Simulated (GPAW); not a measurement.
**Collinear magnetic orders of MnAs with GPAW**

Aim: find out whether MnAs carries moments, and which collinear order costs least.

Main program and level: GPAW 26.7.0; PBE; plane waves with GPAW's PAW setups, scalar-relativistic.

Experimental background.

“Tunable Second-Order Structural Transition in As-Deficient MnAs” (2024, arxiv:2408.07781) quotes from earlier work for MnAs, hexagonal NiAs-type (stoichiometric single crystal from earlier work, 0 K): moment (saturation moment per Mn at 0 K, earlier single crystal) 3.4 ± 0.03 μB [literature value quoted from ref. [15]; 0 K value is necessarily extrapolated].

The database entry behind the starting cell differs from later determinations by our own check (0.1 to 0.3 % short, probably kX units), so it need not match the best structure at ambient conditions.

## Step 1: Starting point

It takes space group P6_3/mmc (No. 194, hexagonal). The conventional cell has a = 3.710 Å, b = 3.710 Å, c = 5.691 Å, α = 90.00°, β = 90.00°, γ = 120.00°. Nearest to Mn lie 6 As at 2.57 Å and 2 Mn at 2.85 Å. As has 6 Mn at 2.57 Å nearest. Farther neighbours are not listed.

As a file:

```
Mn As
1.0
     3.71000    0.00000    0.00000
    -1.85500    3.21295    0.00000
     0.00000    0.00000    5.69100
Mn As
2 2
Direct
  0.00000 0.00000 0.00000
  0.00000 0.00000 0.50000
  0.33333 0.66667 0.25000
  0.66667 0.33333 0.75000
```

## Step 2: Run 1 (ferro ++)

The parallel start comes first: it fits the smallest cell, keeps the most symmetry and shows whether parallel moments form.

The input, order1.py:

```python
import json
import numpy as np
from ase import Atoms
from ase.parallel import paropen, parprint
from gpaw import GPAW

atoms = Atoms(['Mn', 'Mn', 'As', 'As'],
    cell=[[3.71, 0.0, 0.0],
         [-1.855, 3.21295425, 0.0],
         [0.0, 0.0, 5.691]],
    scaled_positions=[[0.0, 0.0, 0.0],
         [0.0, 0.0, 0.5],
         [0.33333333, 0.66666667, 0.25],
         [0.66666667, 0.33333333, 0.75]],
    pbc=True,
    magmoms=[3.5, 3.5, 0.0, 0.0])
atoms.calc = GPAW(mode={'name': 'pw', 'ecut': 550},
    xc='PBE',
    kpts={'size': (10, 10, 6), 'gamma': True},
    occupations={'name': 'fermi-dirac', 'width': 0.05},
    convergence={'density': 1e-05, 'energy': 1e-05},
    maxiter=200,
    symmetry={'tolerance': 1e-4},
    txt='order1.txt')
e = atoms.get_potential_energy(force_consistent=True)
res = {'free_energy': e, 'energy_sigma0': atoms.get_potential_energy(), 'fermi_energy': atoms.calc.get_fermi_level()}
res['moments'] = atoms.get_magnetic_moments().tolist()
res['total'] = atoms.get_magnetic_moment()
parprint('site moments (muB):', np.round(res['moments'], 3))
parprint(f"total moment: {res['total']:.3f} muB")
parprint(f'free energy: {e:.6f} eV')
atoms.calc.write('order1.gpw')
with paropen('results.json', 'w') as f:
    json.dump(res, f)
```

Started as:

```bash
OMP_NUM_THREADS=1 mpirun -n 4 gpaw python order1.py > order1.log
```

Numbers of over 12 decimals in the logs are rounded to 6 here.

Log:

```text
site moments (muB): [ 3.1    3.1   -0.101 -0.101]
total moment: 6.193 muB
free energy: -29.550868 eV

--- order1.txt ---
Input parameters:
  mode=PW(ecut=550),
  convergence={'density': 1e-05, 'energy': 1e-05},
  kpts=MonkhorstPack(size=(10, 10, 6), gamma=True),
  maxiter=200,
  occupations=Occupations(name='fermi-dirac', width=0.05),
  symmetry=Symmetry(tolerance=0.0001),
  xc=XC(name='PBE')

Diagonalizing LCAO Hamiltonian
Converting LCAO to pw mode

            As

       Mns

       Mn

Atoms  # Å, Bohr magnetons
|   | symbol |         x |        y |        z |    initial magnetic moments |
|---|--------|-----------|----------|----------|-----------------------------|
| 0 |     Mn |  0.000000 | 0.000000 | 0.000000 | ( 0.0000,  0.0000,  3.5000) |
| 1 |     Mn |  0.000000 | 0.000000 | 2.845500 | ( 0.0000,  0.0000,  3.5000) |
| 2 |     As | -0.000000 | 2.141970 | 1.422750 | ( 0.0000,  0.0000,  0.0000) |
| 3 |     As |  1.855000 | 1.070985 | 4.268250 | ( 0.0000,  0.0000,  0.0000) |

Unit cell  # Å
| periodic |         x |        y |        z |  lengths |     angles |
|----------|-----------|----------|----------|----------|------------|
|      yes |  3.710000 | 0.000000 | 0.000000 | 3.710000 |  90.000000 |
|      yes | -1.855000 | 3.212954 | 0.000000 | 3.710000 |  90.000000 |
|      yes |  0.000000 | 0.000000 | 5.691000 | 5.691000 | 120.000000 |

Number of symmetries: 12

BZ-sampling:
  Number of BZ points: 600
  Number of IBZ points: 72

  Monkhorst-Pack size: [10, 10, 6]
  Monkhorst-Pack shift: [0.05, 0.05, 0.083333]

K-points  # in reciprocal-cell coordinates
|     |                                coordinates |     weight |
|-----|--------------------------------------------|------------|
|   0 | (  0.00000000,   0.00000000,   0.00000000) | 0.00166667 |
|   1 | (  0.00000000,   0.00000000,   0.16666667) | 0.00333333 |
|   2 | (  0.00000000,   0.00000000,   0.33333333) | 0.00333333 |
|   3 | (  0.00000000,   0.00000000,   0.50000000) | 0.00166667 |
|   4 | (  0.10000000,   0.00000000,  -0.33333333) | 0.01000000 |
|   5 | (  0.10000000,   0.00000000,  -0.16666667) | 0.01000000 |
|   6 | (  0.10000000,   0.00000000,   0.00000000) | 0.01000000 |
|   7 | (  0.10000000,   0.00000000,   0.16666667) | 0.01000000 |
|   8 | (  0.10000000,   0.00000000,   0.33333333) | 0.01000000 |
|   9 | (  0.10000000,   0.00000000,   0.50000000) | 0.01000000 |
| ... |                                            |            |
|  71 | (  0.50000000,   0.50000000,   0.50000000) | 0.00500000 |

Plane wave coefficients: 2003
Cutoff: 550.0 eV

Spin-components: 2 (collinear spins)
Bands:           33
Projectors:      22
Spin-degeneracy: 1
Datatype:        complex128

Parallelization:
  kpt:    4
  domain: 1
  band:   1

Density:
  Valence electrons: 40.0
  Components: 2
  Grid points: [21 21 32]
  Charge: 0.0  # |e|

Potential:
  Grid points: [21 21 32]

species:
  Mn:
    name:    Manganese
    Z:       25.0
    valence: 15
    core:    10
    charge:  0.0  # [|e|]
    compensation charges:
      type: gauss
      rc: 0.38  # [Å]
      lmax: 2
    cutoffs:
      filter: 2.14  # [Å]
      core: 0.86  # [Å]
    projectors
    | kind |    occ | energy [eV] | rcut [Å] |
    |------|--------|-------------|----------|
    |   3s |  2.000 |     -85.859 |    1.275 |
    |   4s |  2.000 |      -5.106 |    1.275 |
    |   3p |  6.000 |     -54.597 |    1.281 |
    |   4p |  0.000 |      -1.371 |    1.281 |
    |   3d |  5.000 |      -6.771 |    1.138 |
    |    d |        |      20.441 |    1.138 |

    Using partial waves for Mn as LCAO basis

  As:
    name:    Arsenic
    Z:       33.0
    valence: 5
    core:    28
    charge:  0.0  # [|e|]
    compensation charges:
      type: gauss
      rc: 0.33  # [Å]
      lmax: 2
    cutoffs:
      filter: 1.87  # [Å]
      core: 2.96  # [Å]
    projectors
    | kind |    occ | energy [eV] | rcut [Å] |
    |------|--------|-------------|----------|
    |   4s |  2.000 |     -14.487 |    1.058 |
    |   4p |  3.000 |      -5.196 |    1.058 |
    |    s |        |      12.725 |    1.058 |
    |    p |        |      22.016 |    1.058 |
    |    d |        |       0.000 |    1.058 |

    Using partial waves for As as LCAO basis

Reference energy: -186034.123346  # eV

eigensolver:
  PPCG
  Converge bands: occupied
  niter=2

density mixing:
  MSR1-Mixer
  Pratt-step length: 0.05
  Maximum mixing coefficient: 0.75
  Old densities: 10
  SVD Regularization: 0.005
  Good broyden scale: 1.0
  Trust region scale: 1.0
  Backstep threshold: 4.0
  History deletion threshold: 6.0
  Fourier metric: weight=20.0, sigma=0.015

occupation numbers:
  Fermi-Dirac:
    width: 0.0500  # eV

poisson solver:
  ecut: 4400.0  # eV

xc functional:
  name: PBE with 2 nearest neighbor stencil

convergence criteria:
- Maximum integral of absolute [dens]ity change: 1e-05 electrons / valence electron
- Maximum [total energy] change in last 3 cyles: 1e-05 eV / valence electron
- Maximum integral of absolute [eigenst]ate change: 4e-08 eV^2 / valence electron
maximum number of iterations: 200

SCF iterations
|iter     |      energy | eigst |  dens |  magmom |
|---------|-------------|-------|-------|---------|
|iter:   1|       0s |  -29.651465 | +0.21 |       |  +7.0098|
|iter:   2|       4s |  -29.513686 | -1.88 | -1.12 |  +6.9574|
|iter:   3|       9s |  -29.439546 | -2.40 | -1.19 |  +6.7461|
|iter:   4|      13s |  -29.498700 | -2.72 | -1.41 |  +6.4933|
|iter:   5|      18s |  -29.537153 | -2.81 | -1.67 |  +6.2602|
|iter:   6|      22s |  -29.539540 | -3.94 | -2.14 |  +6.2468|
|iter:   7|      27s |  -29.538535 | -3.91 | -2.16 |  +6.2035|
|iter:   8|      31s |  -29.538945 | -4.75 | -2.83 |  +6.1927|
|iter:   9|      36s |  -29.539087 | -4.92 | -3.23 |  +6.1890|
|iter:  10|      40s |  -29.539103c| -6.30 | -3.84 |  +6.1907|
|iter:  11|      45s |  -29.539109c| -7.18 | -4.26 |  +6.1919|
|iter:  12|      47s |  -29.539110c| -7.66c| -4.79 |  +6.1927|
|iter:  13|      49s |  -29.539110c| -8.04c| -5.14c|  +6.1927|

Converged in 13 steps
Energy contributions relative to reference atoms: (reference = -186034.123346)

Energy contributions:
  Kinetic:          26.047383
  Coulomb:         -23.185788
  Zero:              0.324617
  External:          0.000000
  Xc:              -32.713563
  Entropy:          -0.023517
  Spinorbit:         0.000000
  ----------------------------
  Free energy:     -29.550868
  Extrapolated:    -29.539110

dipole moment: (-8.285427, -14.350780, -12.709543)  # |e|*Ang

Total magnetic moment: (0.000000, 0.000000, 6.192745)

Local magnetic moments
|        x |        y |         z |
|----------|----------|-----------|
| 0.000000 | 0.000000 |  3.099982 |  # Mn   0
| 0.000000 | 0.000000 |  3.099975 |  # Mn   1
| 0.000000 | 0.000000 | -0.100994 |  # As   2
| 0.000000 | 0.000000 | -0.100994 |  # As   3

Fermi level: 7.890
Eigenvalues  # (at kpt = [0.000, 0.000, 0.000])
| band index |      eig [eV] | occ [0-1] |      eig [eV] | occ [0-1] |
|------------|---------------|-----------|---------------|-----------|
|          0 |       -73.141 |     1.000 |       -69.708 |     1.000 |
|        ... |               |           |               |           |
|         12 |         3.711 |     1.000 |         5.025 |     1.000 |
|         13 |         4.444 |     1.000 |         6.724 |     1.000 |
|         14 |         4.954 |     1.000 |         7.744 |     0.949 |
|         15 |         4.954 |     1.000 |         7.746 |     0.947 |
|         16 |         5.180 |     1.000 |         7.884 |     0.530 |
|         17 |         5.180 |     1.000 |         7.884 |     0.528 |
|         18 |         6.089 |     1.000 |         8.362 |     0.000 |
|         19 |         6.089 |     1.000 |         8.362 |     0.000 |
|         20 |         7.471 |     1.000 |         9.187 |     0.000 |
|         21 |         8.427 |     0.000 |         9.189 |     0.000 |
|         22 |         8.427 |     0.000 |         9.200 |     0.000 |
|         23 |         9.356 |     0.000 |        10.429 |     0.000 |
|         24 |        10.817 |     0.000 |        11.779 |     0.000 |
|         25 |        10.817 |     0.000 |        12.255 |     0.000 |
|         26 |        11.680 |     0.000 |        12.255 |     0.000 |
|        ... |               |           |               |           |
|         32 |        18.245 |     0.000 |        19.005 |     0.000 |

No gap
No difference between direct/indirect transitions
```

Elapsed: 59 s, on 4 MPI ranks of Arm Neoverse V1, shared host; peak memory 0.91 GiB; 3.9 min of CPU time.

Spin moment in the augmentation sphere by atom:

```csv
atom,spin moment in the augmentation sphere (μB)
Mn1,3.10
Mn2,3.10
As3,-0.10
As4,-0.10
```

Read from the output:

```yaml
magnetization: 6.193 μB
final_state: ferromagnetic
```

After 13 cycles the largest moment stands at 3.10 μB.

## Step 3: Order 2, typed as antiferro +-

Reversing part of the moments tests the sign of the couplings between them.

order2.py is the script of step 2 with these lines changed:

```diff
@@ -15,3 +15,3 @@
     pbc=True,
-    magmoms=[3.5, 3.5, 0.0, 0.0])
+    magmoms=[3.5, -3.5, 0.0, 0.0])
 atoms.calc = GPAW(mode={'name': 'pw', 'ecut': 550},
@@ -23,3 +23,3 @@
     symmetry={'tolerance': 1e-4},
-    txt='order1.txt')
+    txt='order2.txt')
 e = atoms.get_potential_energy(force_consistent=True)
@@ -31,3 +31,3 @@
 parprint(f'free energy: {e:.6f} eV')
-atoms.calc.write('order1.gpw')
+atoms.calc.write('order2.gpw')
 with paropen('results.json', 'w') as f:
```

Started as:

```bash
OMP_NUM_THREADS=1 mpirun -n 4 gpaw python order2.py > order2.log
```

Log:

```text
site moments (muB): [ 2.941 -2.941 -0.    -0.   ]
total moment: -0.000 muB
free energy: -29.421605 eV

--- order2.txt ---
Input parameters:
  mode=PW(ecut=550),
  convergence={'density': 1e-05, 'energy': 1e-05},
  kpts=MonkhorstPack(size=(10, 10, 6), gamma=True),
  maxiter=200,
  occupations=Occupations(name='fermi-dirac', width=0.05),
  symmetry=Symmetry(tolerance=0.0001),
  xc=XC(name='PBE')

Diagonalizing LCAO Hamiltonian
Converting LCAO to pw mode

            As

       Mns

       Mn

Atoms  # Å, Bohr magnetons
|   | symbol |         x |        y |        z |    initial magnetic moments |
|---|--------|-----------|----------|----------|-----------------------------|
| 0 |     Mn |  0.000000 | 0.000000 | 0.000000 | ( 0.0000,  0.0000,  3.5000) |
| 1 |     Mn |  0.000000 | 0.000000 | 2.845500 | ( 0.0000,  0.0000, -3.5000) |
| 2 |     As | -0.000000 | 2.141970 | 1.422750 | ( 0.0000,  0.0000,  0.0000) |
| 3 |     As |  1.855000 | 1.070985 | 4.268250 | ( 0.0000,  0.0000,  0.0000) |

Unit cell  # Å
| periodic |         x |        y |        z |  lengths |     angles |
|----------|-----------|----------|----------|----------|------------|
|      yes |  3.710000 | 0.000000 | 0.000000 | 3.710000 |  90.000000 |
|      yes | -1.855000 | 3.212954 | 0.000000 | 3.710000 |  90.000000 |
|      yes |  0.000000 | 0.000000 | 5.691000 | 5.691000 | 120.000000 |

Number of symmetries: 12

BZ-sampling:
  Number of BZ points: 600
  Number of IBZ points: 72

  Monkhorst-Pack size: [10, 10, 6]
  Monkhorst-Pack shift: [0.05, 0.05, 0.083333]

Plane wave coefficients: 2003
Cutoff: 550.0 eV

Spin-components: 2 (collinear spins)
Bands:           28
Projectors:      22
Spin-degeneracy: 1
Datatype:        complex128

Parallelization:
  kpt:    4
  domain: 1
  band:   1

Density:
  Valence electrons: 40.0
  Components: 2
  Grid points: [21 21 32]
  Charge: 0.0  # |e|

Potential:
  Grid points: [21 21 32]

[... setups left out ...]
Reference energy: -186034.123346  # eV

eigensolver:
  PPCG
  Converge bands: occupied
  niter=2

density mixing:
  MSR1-Mixer
  Pratt-step length: 0.05
  Maximum mixing coefficient: 0.75
  Old densities: 10
  SVD Regularization: 0.005
  Good broyden scale: 1.0
  Trust region scale: 1.0
  Backstep threshold: 4.0
  History deletion threshold: 6.0
  Fourier metric: weight=20.0, sigma=0.015

occupation numbers:
  Fermi-Dirac:
    width: 0.0500  # eV

poisson solver:
  ecut: 4400.0  # eV

xc functional:
  name: PBE with 2 nearest neighbor stencil

convergence criteria:
- Maximum integral of absolute [dens]ity change: 1e-05 electrons / valence electron
- Maximum [total energy] change in last 3 cyles: 1e-05 eV / valence electron
- Maximum integral of absolute [eigenst]ate change: 4e-08 eV^2 / valence electron
maximum number of iterations: 200

SCF iterations
|iter     |      energy | eigst |  dens |  magmom |
|---------|-------------|-------|-------|---------|
|iter:   1|       0s |  -29.466139 | +0.24 |       |  +0.0000|
|iter:   2|       4s |  -29.334093 | -1.74 | -1.17 |  +0.0000|
|iter:   3|       8s |  -29.277642 | -1.98 | -1.25 |  -0.0000|
|iter:   4|      11s |  -29.347115 | -2.75 | -1.47 |  -0.0000|
|iter:   5|      15s |  -29.398361 | -2.51 | -1.67 |  -0.0000|
|iter:   6|      19s |  -29.404072 | -3.54 | -2.27 |  -0.0000|
|iter:   7|      22s |  -29.405259 | -4.35 | -2.72 |  -0.0001|
|iter:   8|      26s |  -29.407047 | -4.16 | -3.01 |  +0.0008|
|iter:   9|      30s |  -29.405564 | -4.45 | -2.56 |  -0.0001|
|iter:  10|      34s |  -29.405561 | -5.56 | -3.18 |  -0.0001|
|iter:  11|      37s |  -29.405562c| -6.15 | -3.67 |  -0.0001|
|iter:  12|      41s |  -29.405558c| -6.81 | -4.19 |  -0.0001|
|iter:  13|      45s |  -29.405557c| -7.79c| -4.71 |  -0.0001|
|iter:  14|      47s |  -29.405556c| -8.82c| -5.34c|  -0.0001|

Converged in 14 steps
Energy contributions relative to reference atoms: (reference = -186034.123346)

Energy contributions:
  Kinetic:          21.870991
  Coulomb:         -19.591409
  Zero:              0.331992
  External:          0.000000
  Xc:              -32.001081
  Entropy:          -0.032098
  Spinorbit:         0.000000
  ----------------------------
  Free energy:     -29.421605
  Extrapolated:    -29.405556

dipole moment: (-8.284827, -14.349741, -12.708620)  # |e|*Ang

Total magnetic moment: (0.000000, 0.000000, -0.000083)

Local magnetic moments
|        x |        y |         z |
|----------|----------|-----------|
| 0.000000 | 0.000000 |  2.940616 |  # Mn   0
| 0.000000 | 0.000000 | -2.940678 |  # Mn   1
| 0.000000 | 0.000000 | -0.000002 |  # As   2
| 0.000000 | 0.000000 | -0.000002 |  # As   3

Fermi level: 7.720
Eigenvalues  # (at kpt = [0.000, 0.000, 0.000])
| band index |      eig [eV] | occ [0-1] |      eig [eV] | occ [0-1] |
|------------|---------------|-----------|---------------|-----------|
|          0 |       -73.062 |     1.000 |       -73.062 |     1.000 |
|        ... |               |           |               |           |
|         10 |         1.598 |     1.000 |         1.598 |     1.000 |
|         11 |         4.150 |     1.000 |         4.150 |     1.000 |
|         12 |         4.150 |     1.000 |         4.150 |     1.000 |
|         13 |         5.086 |     1.000 |         5.086 |     1.000 |
|         14 |         5.320 |     1.000 |         5.319 |     1.000 |
|         15 |         5.320 |     1.000 |         5.320 |     1.000 |
|         16 |         6.870 |     1.000 |         6.870 |     1.000 |
|         17 |         6.870 |     1.000 |         6.870 |     1.000 |
|         18 |         8.382 |     0.000 |         8.382 |     0.000 |
|         19 |         8.382 |     0.000 |         8.382 |     0.000 |
|         20 |         8.426 |     0.000 |         8.426 |     0.000 |
|         21 |         8.429 |     0.000 |         8.429 |     0.000 |
|         22 |         9.253 |     0.000 |         9.253 |     0.000 |
|         23 |         9.324 |     0.000 |         9.324 |     0.000 |
|         24 |        11.610 |     0.000 |        11.610 |     0.000 |
|         25 |        11.610 |     0.000 |        11.610 |     0.000 |
|        ... |               |           |               |           |
|         27 |        13.229 |     0.000 |        13.229 |     0.000 |

No gap
No difference between direct/indirect transitions
```

It took 55 s on 4 MPI ranks; peak memory 0.89 GiB.

Spin moment in the augmentation sphere by atom:

```csv
atom,spin moment in the augmentation sphere (μB)
Mn1,2.94
Mn2,-2.94
As3,0.00
As4,0.00
```

Read from the output:

- magnetization: 0 μB
- final state: antiferromagnetic

It lies 64.6 meV a seeded atom over the first start, and its largest moment is 2.94 μB against 3.10 μB.

## Step 4: Run 3 (antiferro q=(0,0,1/2) +-+-)

Reversing part of the moments tests the sign of the couplings between them.

This order needs a doubled cell of 8 atoms. Its mesh is chosen so that both cells sample the same points.

The input, order3.py:

```python
import json
import numpy as np
from ase import Atoms
from ase.parallel import paropen, parprint
from gpaw import GPAW

atoms = Atoms(['Mn', 'Mn', 'Mn', 'Mn', 'As', 'As', 'As', 'As'],
    cell=[[3.71, 0.0, 0.0],
         [-1.855, 3.21295425, 0.0],
         [0.0, 0.0, 11.382]],
    scaled_positions=[[0.0, 0.0, 0.0],
         [0.0, 0.0, 0.5],
         [0.0, 0.0, 0.25],
         [0.0, 0.0, 0.75],
         [0.33333333, 0.66666667, 0.125],
         [0.33333333, 0.66666667, 0.625],
         [0.66666667, 0.33333333, 0.375],
         [0.66666667, 0.33333333, 0.875]],
    pbc=True,
    magmoms=[3.5, -3.5, 3.5, -3.5, 0.0, 0.0, 0.0, 0.0])
atoms.calc = GPAW(mode={'name': 'pw', 'ecut': 550},
    xc='PBE',
    kpts={'size': (10, 10, 3), 'gamma': True},
    occupations={'name': 'fermi-dirac', 'width': 0.05},
    convergence={'density': 1e-05, 'energy': 1e-05},
    maxiter=200,
    symmetry={'tolerance': 1e-4},
    txt='order3.txt')
e = atoms.get_potential_energy(force_consistent=True)
res = {'free_energy': e, 'energy_sigma0': atoms.get_potential_energy(), 'fermi_energy': atoms.calc.get_fermi_level()}
res['moments'] = atoms.get_magnetic_moments().tolist()
res['total'] = atoms.get_magnetic_moment()
parprint('site moments (muB):', np.round(res['moments'], 3))
parprint(f"total moment: {res['total']:.3f} muB")
parprint(f'free energy: {e:.6f} eV')
atoms.calc.write('order3.gpw')
with paropen('results.json', 'w') as f:
    json.dump(res, f)
```

Started as:

```bash
OMP_NUM_THREADS=1 mpirun -n 4 gpaw python order3.py > order3.log
```

Log:

```text
site moments (muB): [ 3.024 -3.024  3.024 -3.024 -0.094  0.094 -0.     0.   ]
total moment: 0.000 muB
free energy: -59.060054 eV

--- order3.txt ---
Input parameters:
  mode=PW(ecut=550),
  convergence={'density': 1e-05, 'energy': 1e-05},
  kpts=MonkhorstPack(size=(10, 10, 3), gamma=True),
  maxiter=200,
  occupations=Occupations(name='fermi-dirac', width=0.05),
  symmetry=Symmetry(tolerance=0.0001),
[...]
|         32 |         5.581 |     1.000 |         5.581 |     1.000 |
[...]
|         42 |         8.670 |     0.000 |         8.670 |     0.000 |
|         43 |         8.673 |     0.000 |         8.673 |     0.000 |
|         44 |         9.262 |     0.000 |         9.262 |     0.000 |
|        ... |               |           |               |           |
|         51 |        11.789 |     0.000 |        11.789 |     0.000 |

No gap
No difference between direct/indirect transitions

[key lines of the parts left out:]
Free energy:     -59.060054
Converged in 21 steps
dipole moment: (-16.571055, -28.699062, -25.471275)  # |e|*Ang
Fermi level: 7.845
```

The job ended after 3 min (4 MPI ranks; peak memory 1.2 GiB; 12 min of CPU time).

Spin moment in the augmentation sphere by atom:

```csv
atom,spin moment in the augmentation sphere (μB)
Mn1,3.02
Mn2,-3.02
Mn3,3.02
Mn4,-3.02
As5,-0.09
As6,0.09
As7,0.00
As8,0.00
```

Numbers from this step:

```yaml
magnetization: 0 μB
final_state: antiferromagnetic
```

It lies 10.4 meV a seeded atom over the first start, and its largest moment is 3.02 μB against 3.10 μB.

(Part 1 of 2 ends here.)

[Logs and program files are shortened in this print: banners, set-up blocks, solver, clock and traceback lines can be left out without a mark of their own.]

[Logs are printed without paths, hosts, clocks, repeated set-up lines and the standing remarks that a program may print on its own settings, such as how far it seeks lower states.]

[Hosts, paths, dates, database ids (printed as entryN), source tags and the programs' standing remarks are cut or masked in the printed files.]

[Where a cell is said to come from a database of computed structures, the database is the Materials Project.]
